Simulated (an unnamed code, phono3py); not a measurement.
# CeO2 (Fm-3m): solver, mesh and scattering choices in phono3py, part 2 of 5

Aim: with force constants in hand, see how mesh, solver, isotopes and boundaries change the conductivity of CeO2.

What experiment has found for this phase:
- thermal conductivity 10.8 W/m/K near room temperature (given in “Predicting the lattice thermal conductivity of solids by solving the Boltzmann transport equation: AFLOW - AAPL an automated, accurate and efficient framework”, 2017, arXiv:1611.05481)

The unnamed code and phono3py 4.10.0; DFT PBEsol, scalar-relativistic, plane waves, PAW; PAW set soft_1 (the session's first sound run).

So far, κ at 300 K (W/m/K): step 3 (relaxation-time solution) 15.6; step 5 (isotopes none) 15.6.

### Step 6. Another q-mesh, third order supercell 3×3×3, supercell 6×6×6

Level of this step: DFT PBEsol, scalar-relativistic, plane waves, PAW; PAW set soft_1; phono3py on the unnamed code's force constants (phono3py).

The q-mesh of the transport sums changes, with the same scattering terms.

File phono3py.yaml:

```yaml
phono3py:
  version: "4.10.0"
  frequency_unit_conversion_factor: 15.633302
  symmetry_tolerance: 1.00000e-05

physical_unit:
  atomic_mass: "AMU"
  length: "angstrom"

space_group:
  type: "Fm-3m"
  number: 225
  Hall_symbol: "-F 4 2 3"

primitive_matrix:
- [  1.000000000000000,  0.000000000000000,  0.000000000000000 ]
- [  0.000000000000000,  1.000000000000000,  0.000000000000000 ]
- [  0.000000000000000,  0.000000000000000,  1.000000000000000 ]

supercell_matrix:
- [   3,   0,   0 ]
- [   0,   3,   0 ]
- [   0,   0,   3 ]

# [primitive_cell block left out]
unit_cell:
  lattice:
  - [     0.000000000000000,     2.699286924200000,     2.699286924200000 ] # a
  - [     2.699286924200000,     0.000000000000000,     2.699286924200000 ] # b
  - [     2.699286924200000,     2.699286924200000,     0.000000000000000 ] # c
  points:
  - symbol: Ce # 1
    coordinates: [  0.000000000000000,  0.000000000000000,  0.000000000000000 ]
    mass: 140.116000
    reduced_to: 1
  - symbol: O # 2
    coordinates: [  0.250000000000000,  0.250000000000000,  0.250000000000000 ]
    mass: 15.999000
    reduced_to: 2
  - symbol: O # 3
    coordinates: [  0.750000000000000,  0.750000000000000,  0.750000000000000 ]
    mass: 15.999000
    reduced_to: 3

# [supercell block left out]
phonon_supercell_matrix:
- [   6,   0,   0 ]
- [   0,   6,   0 ]
- [   0,   0,   6 ]

# [phonon_primitive_cell block left out]
# [phonon_supercell block left out]
nac:
  born_effective_charge:
  - # 1 (Ce)
    - [  5.766628302692746,  0.000000000000000,  0.000000000000000 ]
    - [  0.000000000000000,  5.766628302692746,  0.000000000000000 ]
    - [  0.000000000000000,  0.000000000000000,  5.766628302692746 ]
  - # 2 (O)
    - [ -2.883314151346373,  0.000000000000000,  0.000000000000000 ]
    - [  0.000000000000000, -2.883314151346373,  0.000000000000000 ]
    - [  0.000000000000000,  0.000000000000000, -2.883314151346373 ]
  - # 3 (O)
    - [ -2.883314151346373,  0.000000000000000,  0.000000000000000 ]
    - [  0.000000000000000, -2.883314151346373,  0.000000000000000 ]
    - [  0.000000000000000,  0.000000000000000, -2.883314151346373 ]
  dielectric_constant:
    - [  7.840627509700767,  0.000000000000000,  0.000000000000000 ]
    - [  0.000000000000000,  7.840627509700767,  0.000000000000000 ]
    - [  0.000000000000000,  0.000000000000000,  7.840627509700767 ]
  unit_conversion_factor: 14.399645
```

Started as:

```
phono3py phono3py.yaml --mesh 5 5 5 --br --isotope --ts 100 300 600
```

Output:

```text
[banner, memory and clock lines left out]
Rust backend (phonors) using rayon (8 threads).
Running in phono3py.load mode.
Spglib version 2.8.0
----------------------------- General settings -----------------------------
Run mode: conductivity-RTA
HDF5 data compression filter: gzip
Crystal structure was read from "phono3py.yaml".
Supercell (dim): [3 3 3]
Phonon supercell (dim-fc2): [6 6 6]
Primitive matrix:
  [1. 0. 0.]
  [0. 1. 0.]
  [0. 0. 1.]
Spacegroup: Fm-3m (225)
Use -v option to watch primitive cell, unit cell, and supercell structures.
NAC parameters were read from "phono3py.yaml".
fc3 was read from "fc3.hdf5".
fc2 was read from "fc2.hdf5".
----------------------------- Force constants ------------------------------
Max drift of fc3: -0.00000100 (xzy) -0.00000100 (xzy) -0.00000100 (xyz)
Max drift of fc2: -0.00001600 (xx) -0.00001600 (xx)
--------------------------- Calculation settings ---------------------------
Non-analytical term correction (NAC): True
NAC unit conversion factor:  14.39964
BZ integration: Tetrahedron-method
Temperature:  100.0  300.0  600.0
Cutoff frequency: 0.01
Mesh sampling: [ 5 5 5 ]
Generating grid system ... [ 5 5 5 ]
fc3-r2q-transformation over three atoms: True
--------------------------- Phonon calculations ----------------------------
  PRB 50, 13035(R) (1994), PRB 55, 10355 (1997)
  G-cutoff distance: 1.22, Number of G-points: 307, Lambda: 0.36
Running harmonic phonon calculations...
-------------------- Lattice thermal conductivity (RTA) --------------------
Running heat capacity calculations...
Running velocity calculations...
Running isotope scattering calculations with tetrahedron method...
======================= Grid point 0 (1/10) =======================
q-point: ( 0.00  0.00  0.00)
Boundary mean free path (millimeter): 1000.000
Mass variance parameters: 2.25e-05 3.36e-05 3.36e-05
Number of triplets: 10
Frequency     group velocity (x, y, z)     |gv|
  -0.008   (   0.000    0.000    0.000)    0.000
  -0.008   (   0.000    0.000    0.000)    0.000
  -0.008   (   0.000    0.000    0.000)    0.000
   8.313   (   0.000    0.000    0.000)    0.000
   8.313   (   0.000    0.000    0.000)    0.000
   8.313   (   0.000    0.000    0.000)    0.000
  12.987   (   0.000    0.000    0.000)    0.000
  12.987   (   0.000    0.000    0.000)    0.000
  12.987   (   0.000    0.000    0.000)    0.000
======================= Grid point 1 (2/10) =======================
q-point: ( 0.20  0.00  0.00)
Boundary mean free path (millimeter): 1000.000
Mass variance parameters: 2.25e-05 3.36e-05 3.36e-05
Number of triplets: 19
Frequency     group velocity (x, y, z)     |gv|
   2.200   ( -16.177   16.177   16.177)   28.020
   2.200   ( -16.177   16.177   16.177)   28.020
   3.685   ( -28.957   28.957   28.957)   50.155
   8.635   (  -5.957    5.957    5.957)   10.317
   8.635   (  -5.957    5.957    5.957)   10.317
  12.509   (   8.328   -8.328   -8.328)   14.425
  12.592   (   6.636   -6.636   -6.636)   11.493
[...]
[7 grid points left out]
======================= Grid point 40 (10/10) =======================
q-point: ( 0.60  0.40  0.20)
Boundary mean free path (millimeter): 1000.000
Mass variance parameters: 2.25e-05 3.36e-05 3.36e-05
Number of triplets: 39
Frequency     group velocity (x, y, z)     |gv|
[...]
4.980   (  -0.000   25.392   16.369)   30.211
   6.258   (   0.000  -19.665    6.693)   20.773
   6.541   (  -0.000   -8.874  -14.498)   16.998
   7.111   (  -0.000    9.900  -46.623)   47.662
  10.042   (   0.000   50.562   -7.842)   51.167
  11.547   (  -0.000  -41.006    2.322)   41.072
  13.683   (  -0.000    5.724    5.338)    7.827
  16.535   (   0.000   -5.670    8.989)   10.628
=================== End of collection of collisions ===================
----------- Thermal conductivity (W/m-k) with tetrahedron method -----------
#  T(K)        xx         yy         zz         yz         xz         xy
  100.0      37.106     37.106     37.106     -0.000     -0.000      0.000
  300.0      10.363     10.363     10.363     -0.000     -0.000      0.000
  600.0       5.126      5.126      5.126     -0.000     -0.000      0.000

Thermal conductivity related properties were written into
"kappa-m555.hdf5".
Summary of calculation was written in "phono3py.yaml".
```

Wall time 7 s (8 threads of AMD EPYC 7R43, shared host); peak memory 0.17 GiB; 7.5 s of CPU time.

Numbers from this step:

```yaml
kappa_at_300_k: 10.36 W/m/K
kappa_xx_yy_zz_at_300_k: 10.36, 10.36, 10.36 W/m/K
```

W/m/K. Kappa, by row:

```
T (K)     xx     yy     zz  yz  xz  xy
  100  37.11  37.11  37.11   0   0   0
  300  10.36  10.36  10.36   0   0   0
  600  5.126  5.126  5.126   0   0   0
```

This mesh is too coarse for the transport sums: κ at 300 K comes out at 10.4 against 15.6 W/(m K) in the base run.

### Step 7. Another q-mesh, third order supercell 3×3×3, supercell 6×6×6 (run 2)

The q-mesh of the transport sums changes, with the same scattering terms.

phono3py.yaml is that of step 6.

Started as:

```
phono3py phono3py.yaml --mesh 7 7 7 --br --isotope --ts 100 300 600
```

Output:

```text
[banner, memory and clock lines left out]
Rust backend (phonors) using rayon (8 threads).
Running in phono3py.load mode.
Spglib version 2.8.0
----------------------------- General settings -----------------------------
Run mode: conductivity-RTA
HDF5 data compression filter: gzip
Crystal structure was read from "phono3py.yaml".
Supercell (dim): [3 3 3]
Phonon supercell (dim-fc2): [6 6 6]
Primitive matrix:
  [1. 0. 0.]
  [0. 1. 0.]
  [0. 0. 1.]
Spacegroup: Fm-3m (225)
Use -v option to watch primitive cell, unit cell, and supercell structures.
[...]
13.729   (   6.937    7.321   -0.000)   10.085
  16.601   (   6.396   -4.531   -0.000)    7.838
=================== End of collection of collisions ===================
----------- Thermal conductivity (W/m-k) with tetrahedron method -----------
#  T(K)        xx         yy         zz         yz         xz         xy
  100.0      50.807     50.807     50.807     -0.000     -0.000      0.000
  300.0      13.225     13.225     13.225     -0.000     -0.000      0.000
  600.0       6.532      6.532      6.532     -0.000     -0.000      0.000

Thermal conductivity related properties were written into
"kappa-m777.hdf5".
Summary of calculation was written in "phono3py.yaml".
```

Elapsed: 7.3 s, on 8 threads; peak memory 0.17 GiB; 9.6 s of CPU time.

κ at 300 K goes from 15.6 in the base run to 13.2 W/(m K).

### Step 8. Another q-mesh, third order supercell 3×3×3, supercell 6×6×6 (run 3)

The q-mesh of the transport sums changes, with the same scattering terms.

phono3py.yaml is that of step 7.

Started as:

```
phono3py phono3py.yaml --mesh 11 11 11 --br --isotope --ts 100 300 600
```

Output:

```text
[banner, memory and clock lines left out]
Rust backend (phonors) using rayon (8 threads).
Running in phono3py.load mode.
Spglib version 2.8.0
----------------------------- General settings -----------------------------
Run mode: conductivity-RTA
HDF5 data compression filter: gzip
Crystal structure was read from "phono3py.yaml".
Supercell (dim): [3 3 3]
Phonon supercell (dim-fc2): [6 6 6]
Primitive matrix:
  [1. 0. 0.]
  [0. 1. 0.]
  [0. 0. 1.]
Spacegroup: Fm-3m (225)
Use -v option to watch primitive cell, unit cell, and supercell structures.
[...]
13.813   (   4.396    4.564   -0.000)    6.337
  16.635   (   4.330   -2.845   -0.000)    5.181
=================== End of collection of collisions ===================
----------- Thermal conductivity (W/m-k) with tetrahedron method -----------
#  T(K)        xx         yy         zz         yz         xz         xy
  100.0      57.708     57.708     57.708     -0.000     -0.000      0.000
  300.0      14.585     14.585     14.585     -0.000     -0.000      0.000
  600.0       7.186      7.186      7.186     -0.000     -0.000      0.000

Thermal conductivity related properties were written into
"kappa-m111111.hdf5".
Summary of calculation was written in "phono3py.yaml".
```

Run time: 11 s. Hardware: 8 threads; peak memory 0.17 GiB; 39 s of CPU time.

κ at 300 K goes from 15.6 in the base run to 14.6 W/(m K).

### Step 9. Another q-mesh, third order supercell 3×3×3, supercell 6×6×6 (run 4)

The q-mesh of the transport sums changes, with the same scattering terms.

phono3py.yaml is that of step 8.

Started as:

```
phono3py phono3py.yaml --mesh 13 13 13 --br --isotope --ts 100 300 600
```

Output:

```text
[banner, memory and clock lines left out]
Rust backend (phonors) using rayon (8 threads).
Running in phono3py.load mode.
Spglib version 2.8.0
----------------------------- General settings -----------------------------
Run mode: conductivity-RTA
HDF5 data compression filter: gzip
Crystal structure was read from "phono3py.yaml".
Supercell (dim): [3 3 3]
Phonon supercell (dim-fc2): [6 6 6]
Primitive matrix:
  [1. 0. 0.]
  [0. 1. 0.]
  [0. 0. 1.]
Spacegroup: Fm-3m (225)
Use -v option to watch primitive cell, unit cell, and supercell structures.
[...]
13.834   (  -0.000    3.008    2.881)    4.165
  16.641   (   0.000   -2.237    3.874)    4.473
=================== End of collection of collisions ===================
----------- Thermal conductivity (W/m-k) with tetrahedron method -----------
#  T(K)        xx         yy         zz         yz         xz         xy
  100.0      58.252     58.252     58.252     -0.000     -0.000      0.000
  300.0      14.781     14.781     14.781     -0.000     -0.000      0.000
  600.0       7.289      7.289      7.289     -0.000     -0.000      0.000

Thermal conductivity related properties were written into
"kappa-m131313.hdf5".
Summary of calculation was written in "phono3py.yaml".
```

Wall time 18 s (8 threads); peak memory 0.17 GiB; 95 s of CPU time.

κ at 300 K goes from 15.6 in the base run to 14.8 W/(m K).

### Step 10. Another q-mesh, third order supercell 3×3×3, supercell 6×6×6 (run 5)

The q-mesh of the transport sums changes, with the same scattering terms.

phono3py.yaml is that of step 9.

Started as:

```
phono3py phono3py.yaml --mesh 23 23 23 --br --isotope --ts 100 300 600
```

Output:

```text
[banner, memory and clock lines left out]
Rust backend (phonors) using rayon (8 threads).
Running in phono3py.load mode.
Spglib version 2.8.0
----------------------------- General settings -----------------------------
Run mode: conductivity-RTA
HDF5 data compression filter: gzip
Crystal structure was read from "phono3py.yaml".
Supercell (dim): [3 3 3]
Phonon supercell (dim-fc2): [6 6 6]
Primitive matrix:
  [1. 0. 0.]
  [0. 1. 0.]
  [0. 0. 1.]
Spacegroup: Fm-3m (225)
Use -v option to watch primitive cell, unit cell, and supercell structures.
[...]
13.855   (   2.011    2.081   -0.000)    2.894
  16.654   (   2.153   -1.331   -0.000)    2.531
=================== End of collection of collisions ===================
----------- Thermal conductivity (W/m-k) with tetrahedron method -----------
#  T(K)        xx         yy         zz         yz         xz         xy
  100.0      64.203     64.203     64.203     -0.000     -0.000      0.000
  300.0      15.892     15.892     15.892     -0.000     -0.000      0.000
  600.0       7.815      7.815      7.815     -0.000     -0.000      0.000

Thermal conductivity related properties were written into
"kappa-m232323.hdf5".
Summary of calculation was written in "phono3py.yaml".
```

Elapsed: 4.7 min, on 8 threads; peak memory 0.19 GiB.

κ at 300 K goes from 15.6 in the base run to 15.9 W/(m K).

### Step 11. Mesh convergence

This step: DFT PBEsol, scalar-relativistic, plane waves, PAW; PAW set soft_1 (phono3py 4.10.0).

Series, by row:

| mesh points along each axis | kappa at 100 K (W/m/K) | kappa at 300 K (W/m/K) | kappa at 600 K (W/m/K) | seconds |
| --- | --- | --- | --- | --- |
| 5 | 37.11 | 10.36 | 5.126 | 7 |
| 7 | 50.81 | 13.22 | 6.532 | 7.31 |
| 11 | 57.71 | 14.59 | 7.186 | 11.35 |
| 13 | 58.25 | 14.78 | 7.289 | 18.39 |
| 19 | 62.37 | 15.55 | 7.654 | 97.52 |
| 23 | 64.2 | 15.89 | 7.815 | 283.3 |

### Step 12. Boundary scattering, third order supercell 3×3×3, supercell 6×6×6

A boundary term v/L is added to each rate, a simple model of grains or a thin sample.

This step: DFT PBEsol, scalar-relativistic, plane waves, PAW; PAW set soft_1; phono3py on the unnamed code's force constants (phono3py 4.10.0).

phono3py.yaml is that of step 10.

Started as:

```
phono3py phono3py.yaml --mesh 19 19 19 --br --isotope --boundary-mfp 10 --ts 100 150 200 300 400 500 600 800
```

Output:

```text
[banner, memory and clock lines left out]
Rust backend (phonors) using rayon (8 threads).
Running in phono3py.load mode.
Spglib version 2.8.0
----------------------------- General settings -----------------------------
Run mode: conductivity-RTA
HDF5 data compression filter: gzip
Crystal structure was read from "phono3py.yaml".
Supercell (dim): [3 3 3]
Phonon supercell (dim-fc2): [6 6 6]
Primitive matrix:
  [1. 0. 0.]
  [0. 1. 0.]
  [0. 0. 1.]
Spacegroup: Fm-3m (225)
Use -v option to watch primitive cell, unit cell, and supercell structures.
NAC parameters were read from "phono3py.yaml".
fc3 was read from "fc3.hdf5".
fc2 was read from "fc2.hdf5".
----------------------------- Force constants ------------------------------
Max drift of fc3: -0.00000100 (xzy) -0.00000100 (xzy) -0.00000100 (xyz)
Max drift of fc2: -0.00001600 (xx) -0.00001600 (xx)
--------------------------- Calculation settings ---------------------------
Non-analytical term correction (NAC): True
NAC unit conversion factor:  14.39964
BZ integration: Tetrahedron-method
Temperature:  100.0  150.0  200.0  300.0  400.0 ... 800.0
Cutoff frequency: 0.01
Mesh sampling: [ 19 19 19 ]
Generating grid system ... [ 19 19 19 ]
fc3-r2q-transformation over three atoms: True
--------------------------- Phonon calculations ----------------------------
  PRB 50, 13035(R) (1994), PRB 55, 10355 (1997)
  G-cutoff distance: 1.22, Number of G-points: 307, Lambda: 0.36
Running harmonic phonon calculations...
-------------------- Lattice thermal conductivity (RTA) --------------------
Running heat capacity calculations...
Running velocity calculations...
Running isotope scattering calculations with tetrahedron method...
======================= Grid point 0 (1/220) =======================
q-point: ( 0.00  0.00  0.00)
Boundary mean free path (micrometer): 10.00000
Mass variance parameters: 2.25e-05 3.36e-05 3.36e-05
Number of triplets: 220
Frequency     group velocity (x, y, z)     |gv|
  -0.008   (   0.000    0.000    0.000)    0.000
  -0.008   (   0.000    0.000    0.000)    0.000
  -0.008   (   0.000    0.000    0.000)    0.000
   8.313   (   0.000    0.000    0.000)    0.000
   8.313   (   0.000    0.000    0.000)    0.000
   8.313   (   0.000    0.000    0.000)    0.000
  12.987   (   0.000    0.000    0.000)    0.000
  12.987   (   0.000    0.000    0.000)    0.000
  12.987   (   0.000    0.000    0.000)    0.000
======================= Grid point 1 (2/220) =======================
q-point: ( 0.05  0.00  0.00)
Boundary mean free path (micrometer): 10.00000
Mass variance parameters: 2.25e-05 3.36e-05 3.36e-05
Number of triplets: 670
Frequency     group velocity (x, y, z)     |gv|
   0.629   ( -21.257   21.257   21.257)   36.818
   0.629   ( -21.257   21.257   21.257)   36.818
   1.027   ( -34.821   34.821   34.821)   60.311
   8.336   (  -1.549    1.549    1.549)    2.683
   8.336   (  -1.549    1.549    1.549)    2.683
  12.956   (   2.086   -2.086   -2.086)    3.613
  12.956   (   2.086   -2.086   -2.086)    3.613
[...]
[217 grid points left out]
======================= Grid point 1647 (220/220) =======================
q-point: (-0.26  0.47  0.21)
Boundary mean free path (micrometer): 10.00000
Mass variance parameters: 2.25e-05 3.36e-05 3.36e-05
Number of triplets: 1810
Frequency     group velocity (x, y, z)     |gv|
[...]
5.748   (  -0.554   27.798   -0.000)   27.804
   5.940   (  12.171  -20.580    0.000)   23.910
   6.056   (  -5.989    2.630    0.000)    6.541
   6.429   ( -20.136   -9.102    0.000)   22.098
  10.548   (   1.099   48.241   -0.000)   48.253
  11.021   (  -2.583  -45.179    0.000)   45.252
  13.850   (   2.460    2.547   -0.000)    3.541
  16.652   (   2.590   -1.619   -0.000)    3.054
=================== End of collection of collisions ===================
----------- Thermal conductivity (W/m-k) with tetrahedron method -----------
#  T(K)        xx         yy         zz         yz         xz         xy
  100.0      59.039     59.039     59.039     -0.000     -0.000      0.000
  150.0      33.528     33.528     33.528     -0.000     -0.000      0.000
  200.0      23.894     23.894     23.894     -0.000     -0.000      0.000
  300.0      15.460     15.460     15.460     -0.000     -0.000      0.000
  400.0      11.502     11.502     11.502     -0.000     -0.000      0.000
  500.0       9.174      9.174      9.174     -0.000     -0.000      0.000
  600.0       7.634      7.634      7.634     -0.000     -0.000      0.000
  800.0       5.719      5.719      5.719     -0.000     -0.000      0.000

Thermal conductivity related properties were written into
"kappa-m191919.hdf5".
Summary of calculation was written in "phono3py.yaml".
```

It took 97 s on 8 threads; peak memory 0.16 GiB; 12 min of CPU time.

Numbers from this step:

- κ at 300 K: 15.46 W/m/K
- κ xx, yy, zz at 300 K: 15.46, 15.46, 15.46 W/m/K

W/m/K. Kappa, by row:

| T (K) | xx | yy | zz | yz | xz | xy |
| --- | --- | --- | --- | --- | --- | --- |
| 100 | 59.04 | 59.04 | 59.04 | 0 | 0 | 0 |
| 150 | 33.53 | 33.53 | 33.53 | 0 | 0 | 0 |
| 200 | 23.89 | 23.89 | 23.89 | 0 | 0 | 0 |
| 300 | 15.46 | 15.46 | 15.46 | 0 | 0 | 0 |
| 400 | 11.5 | 11.5 | 11.5 | 0 | 0 | 0 |
| 500 | 9.174 | 9.174 | 9.174 | 0 | 0 | 0 |
| 600 | 7.634 | 7.634 | 7.634 | 0 | 0 | 0 |
| 800 | 5.719 | 5.719 | 5.719 | 0 | 0 | 0 |

κ at 300 K goes from 15.6 in the base run to 15.5 W/(m K).

(Part 2 of 5 ends here.)

[Logs are printed without paths, hosts, clocks, repeated set-up lines and the standing remarks that a program may print on its own settings, such as how far it seeks lower states.]

[Hosts, paths, dates, database ids (printed as entryN), source tags and the programs' standing remarks are cut or masked in the printed files.]

[A step with changed settings may run another functional than the one named; its input shows which.]
